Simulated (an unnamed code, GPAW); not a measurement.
# TiI2 (model structure): what the settings do to the optical spectrum, part 2 of 2

Aim: to see which settings the spectrum of TiI2 (model structure) depends on. The structure is a model built here, which may or may not match a known phase. The cell is first relaxed with the unnamed code.

GPAW 26.7.0; DFT, PBE, plane-wave PAW (GPAW data sets), scalar-relativistic, RPA, optical limit.

So far. Step 8 (Carrier damping, 0.4 eV): The strongest peak stays at 7.29 eV. Step 9 (Broadening, 0.3 eV): The strongest peak goes from 7.29 to 7.32 eV.

### Step 10. Coarser mesh, 18×18×1

A change of the response mesh tests the sum over the zone.

This step: DFT, PBE, plane-wave PAW (GPAW data sets), scalar-relativistic, bands at fixed density (GPAW 26.7.0).

File nscf.py:

```python
from ase.dft.bandgap import bandgap
from gpaw import GPAW, FermiDirac

calc = GPAW('gs.gpw').fixed_density(kpts={'size': (18, 18, 1), 'gamma': True}, nbands=59, convergence={'bands': 53},
                                    occupations=FermiDirac(0.05), txt='nscf.txt')
print('gap (eV)', bandgap(calc, output=None)[0])
print('direct gap (eV)', bandgap(calc, direct=True, output=None)[0])
print('top band over the Fermi level (eV)', min(calc.get_eigenvalues(kpt=k)[52] for k in range(len(calc.get_ibz_k_points()))) - calc.get_fermi_level())
calc.write('full.gpw', mode='all')
```

Run with:

```bash
> OMP_NUM_THREADS=1 python nscf.py
```

### Step 11. Dielectric function on the coarser mesh, 18×18×1

This step: DFT, PBE, plane-wave PAW (GPAW data sets), scalar-relativistic, RPA, optical limit (GPAW 26.7.0).

File df.py:

```python
from gpaw.response.df import DielectricFunction

df = DielectricFunction('full.gpw', frequencies={'type': 'nonlinear', 'domega0': 0.03, 'omega2': 8},
                        ecut=30,
                        eta=0.1,
                        nbands=53,
                        truncation='2D',
                        rate=0.03,
                        txt='df.txt')
for direction in ['x']:
    df.get_polarizability(xc='RPA', direction=direction, filename=f'df_{direction}.csv')
```

Run with:

```bash
> OMP_NUM_THREADS=1 python df.py
```

Numbers from this step:

- strongest absorbance peak: 7.075 eV
- peak absorbance: 13.97 %

The absorbance of the free sheet has structure finer than the step of the table below, so its rows give means over 0.5 eV, whole bins alone (the curve runs from 0.305 to 15.2 eV). Peaks (eV: height): base run 4.79: 11.2, 7.27: 13.3, 7.97: 13.1, 9.35: 11.6, 10.88: 10.7; dielectric function on the coarser mesh, 18×18×1 4.75: 11.1, 6.39: 9.89, 7.10: 13.9, 7.97: 13.6, 10.95: 10.3.

The runs together. Absorbance of the free sheet against photon energy; means over each step:

```
photon energy (eV)  base run (%)  dielectric function on the coarser mesh, 18×18×1 (%)
               1.0          1.25                                                  1.32
               1.5          1.04                                                  1.07
               2.0         0.764                                                 0.779
               2.5         0.805                                                 0.806
               3.0         0.824                                                 0.855
               3.5          2.43                                                  2.41
               4.0          5.14                                                  5.17
               4.5          9.02                                                  9.00
               5.0          9.92                                                  9.90
               5.5          8.23                                                  8.30
               6.0          7.56                                                  7.49
               6.5          9.04                                                  9.02
               7.0          11.8                                                  12.0
               7.5          12.3                                                  12.2
               8.0          12.3                                                  12.4
               8.5          10.2                                                  10.0
               9.0          9.84                                                  9.97
               9.5          10.7                                                  10.6
              10.0          9.25                                                  9.29
              10.5          9.55                                                  9.55
              11.0          9.78                                                  9.67
              11.5          8.53                                                  8.65
              12.0          7.75                                                  7.61
              12.5          6.90                                                  7.06
              13.0          6.52                                                  6.38
              13.5          5.33                                                  5.46
              14.0          4.68                                                  4.60
              14.5          4.26                                                  4.26
```

The strongest peak goes from 7.29 to 7.07 eV.

### Step 12. Result

Missteps, static runs and runs along another axis are left out of this table.

The runs compared:

```
no.                                               run  strongest absorbance peak (eV)
  1                          dielectric function, RPA                           7.291
  2                           carrier damping, 0.4 eV                           7.290
  3                                broadening, 0.3 eV                           7.316
  4  dielectric function on the coarser mesh, 18×18×1                           7.075
```

### Step 13. Summary of results

```yaml
strongest_absorbance_peak: 7.29 eV
peak_absorbance: 13.3 %
```

**Reading.** In the base run the highest peak of the absorbance, the carriers’ rise at the lowest energies apart, is 13.3 % of normally incident light, at 7.29 eV (E ∥ x, up to 15 eV). The carriers' damping of 0.03 eV is typed, not computed; it shapes the response at the lowest energies. The run has no spin polarisation; magnetic order or correlation, untested here, could change the spectrum. Spin-orbit coupling is left out although heavy atoms are present. The sum runs over mesh points, so small or evenly spaced maxima can still be ripples of the mesh. The curves end at 15 eV, about where the summed bands run out. GPAW gives the polarisability directly, with the Coulomb interaction cut off across the sheet. In this version of GPAW the matrix elements of the optical limit are incomplete, which can lower ε − 1 by up to a tenth where first-row anions or d states rule, and shift it by more in d metals. GPAW's carrier term has the form −ωp²/(ω + i·rate)², which damps like twice the rate and fails at low energy, so the curves leave the lowest energies out.

[Machine, clock and banner lines and Python warnings are left out of the logs.]

[Logs are printed without paths, hosts, clocks, repeated set-up lines and the standing remarks that a program may print on its own settings, such as how far it seeks lower states.]

[Hosts, paths, dates, database ids (printed as entryN), source tags and the programs' standing remarks are cut or masked in the printed files.]
